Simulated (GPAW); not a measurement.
HfS2 (P-3m1), S K edge of atom 2, with 3 Hf at 2.54 Å (pyramidal, site symmetry 3m). Method: GPAW, LDA, full core hole (charged cell), 9-atom cell with 6.3 Å between holes, 5×5×5 k points, dipole transitions, Gaussian full width 0.9 eV up to 4 eV, rising linearly to 3.5 eV at 25 eV, without spin-orbit coupling.

```
Hf S
1.0
     3.63966    0.00000    0.00000
    -1.81983    3.15204    0.00000
     0.00000    0.00000    6.05556
Hf S
1 2
Cartesian
  0.0000 0.0000 0.0000
  0.0000 2.1014 1.4294
  1.8198 1.0507 4.6262
```

Energy from the lowest empty level; a common scale on which the isotropic spectrum has a mean of 1 over the first 20 eV.

```tsv
E (eV)	curve 1	curve 2
-2.0	0.00	0.00
-1.4	0.00	0.00
-0.8	0.02	0.00
-0.2	0.26	0.06
0.4	0.68	0.35
1.0	0.74	0.68
1.6	0.80	0.92
2.2	1.23	1.03
2.8	0.81	0.56
3.4	0.46	0.82
4.0	1.04	2.40
4.6	1.13	1.62
5.2	1.51	0.93
5.8	1.58	1.22
6.4	1.15	1.39
7.0	0.79	1.17
7.6	1.00	1.11
8.2	1.37	1.36
8.8	1.49	1.58
9.4	1.42	1.59
10.0	1.27	1.39
10.6	1.08	1.13
11.2	0.88	0.90
11.8	0.71	0.72
12.4	0.63	0.63
13.0	0.62	0.64
13.6	0.66	0.71
14.2	0.70	0.79
14.8	0.77	0.85
15.4	0.87	0.88
16.0	0.99	0.86
16.6	1.07	0.84
17.2	1.10	0.83
17.8	1.05	0.84
18.4	0.98	0.87
19.0	0.91	0.89
19.6	0.86	0.91
20.2	0.82	0.91
20.8	0.81	0.88
21.4	0.82	0.84
22.0	0.82	0.79
22.6	0.82	0.75
23.2	0.80	0.73
23.8	0.77	0.74
24.4	0.75	0.76
25.0	0.74	0.78
25.6	0.74	0.79
26.2	0.76	0.81
26.8	0.79	0.82
27.4	0.83	0.83
28.0	0.88	0.85
28.6	0.93	0.88
29.2	0.99	0.93
29.8	1.06	1.00
30.4	1.13	1.10
31.0	1.19	1.19
31.6	1.24	1.28
```

**Question.** The curves are for the electric vector along different Cartesian axes of the cell as given, averaged over the symmetry-equivalent atoms. Which is which?

Curve 1: along z (c), main maxima 0.8 eV (0.76), 2.3 eV (1.24), 5.6 eV (1.60) and 8.8 eV (1.49). Curve 2: along x (⊥ c) (the other in-plane axis gives the same curve within 3 %), main maxima 2.0 eV (1.06), 4.1 eV (2.46), 6.3 eV (1.40) and 9.1 eV (1.62). A K edge sees empty p states; the first features are S p mixed into the empty d states of the Hf neighbours, and the broad ones above probably into the cations' higher empty bands. Each direction probes the empty orbitals that point along it. The holes are only 6.3 Å apart, so the shape is probably not converged with cell size; no larger cell was run here. The mesh is coarse (0.24 Å⁻¹ between points), so small maxima may be mesh ripples.

Run times and hardware (GPAW, LDA, HfS2, cutoff 430 eV), all on 4 MPI ranks of Intel Xeon Platinum 8375C at 2.90GHz (Ice Lake), shared host:

| run | atoms | k-mesh | spectrum's k-mesh | empty bands | core hole | wall time |
| --- | --- | --- | --- | --- | --- | --- |
| SCF | 3 | 8×8×4 | – | – | – | 7.5 s |
| core-level spectrum | 9 | 4×4×4 | 5×5×5 | 142 | FCH | 2.9 min |

[Banner, clock and machine lines of the logs are left out without a mark of their own.]

[Logs are printed without paths, hosts, clocks, repeated set-up lines and the standing remarks that a program may print on its own settings, such as how far it seeks lower states.]

[Hosts, paths, dates, database ids (printed as entryN), source tags and the programs' standing remarks are cut or masked in the printed files.]

[Lists of maxima count a maximum above −3 eV only where it reaches 4 % of the highest in the window and stands out from its surroundings by 2 % of it (1.5 % where it reaches 55 %); shoulders and weaker maxima are passed over, and of the rest the first, up to two pre-edge ones and the few strongest are named.]
